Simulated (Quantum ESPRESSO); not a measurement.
## MgO (Periclase): pressure against volume, fitted and tested on a withheld row

The database entry behind the starting cell differs from later determinations by our own check (about 0.1 % long), so it need not match the best structure at ambient conditions.

System: MgO (Periclase), 1 Mg and 1 O in the cell, space group Fm-3m. From the study “MgO (Periclase): from strain to phonon shift”.

Method: DFT PBE, scalar-relativistic, plane waves, PseudoDojo norm-conserving pseudopotentials (Quantum ESPRESSO 7.5). Settings shared by all rows: cutoff 92 Ry, 12×12×12 k-mesh, fixed occupations, SCF threshold 1.00e-12 Ry.

Each row is one run; the cell is scaled evenly and the fractional positions agree within 0.0002.

The table, with one value held back (times on 4 MPI ranks of Intel Xeon Platinum 8488C (Sapphire Rapids), shared host):

```
volume (Å³/atom)  pressure (GPa)   time
           9.039           10.45  6.9 s
          9.3275            4.82  9.3 s
           9.616           -0.01  7.3 s
          9.9045               ?  8.7 s
          10.193           -7.72  9.6 s
```

Q: Choose a law, fit it, and give the withheld pressure (volume = 9.9045 Å³/atom).

**Law.** The bulk modulus is B = −dP/d ln V, and it changes with volume, so the pressure is fitted as a parabola in u = ln(V/9.616). In symbols, P = c0 + c1 u + c2 u², with pressure in GPa.

**Fit.** Least squares on 4 rows gives c0 = -0.02174, c1 = -150.048 and c2 = 308.493.

```
volume (Å³/atom)          u  computed     fit  computed − fit
           9.039   -0.06188     10.45  10.444           0.006
          9.3275  -0.030461      4.82   4.835          -0.015
           9.616          0     -0.01  -0.022           0.012
          10.193   0.058273     -7.72  -7.718          -0.002
```

At V = 9.616, where u = 0, the slope gives B = −dP/d ln V = 150 GPa. The fit crosses zero pressure at u = -1.5e-4, V = 9.615 Å³/atom.

**Prediction.** At volume = 9.9045 Å³/atom, u = 0.029561, so the law predicts -4.188 GPa. The computed value is -4.16 GPa, 0.028 above the prediction (0.7 % of it). The row lies between fitted rows, so this is an interpolation.

[Host names and launcher messages were left out of these logs when they were recorded.]

[Logs are printed without paths, hosts, clocks, repeated set-up lines and the standing remarks that a program may print on its own settings, such as how far it seeks lower states.]

[Hosts, paths, dates, database ids (printed as entryN), source tags and the programs' standing remarks are cut or masked in the printed files.]
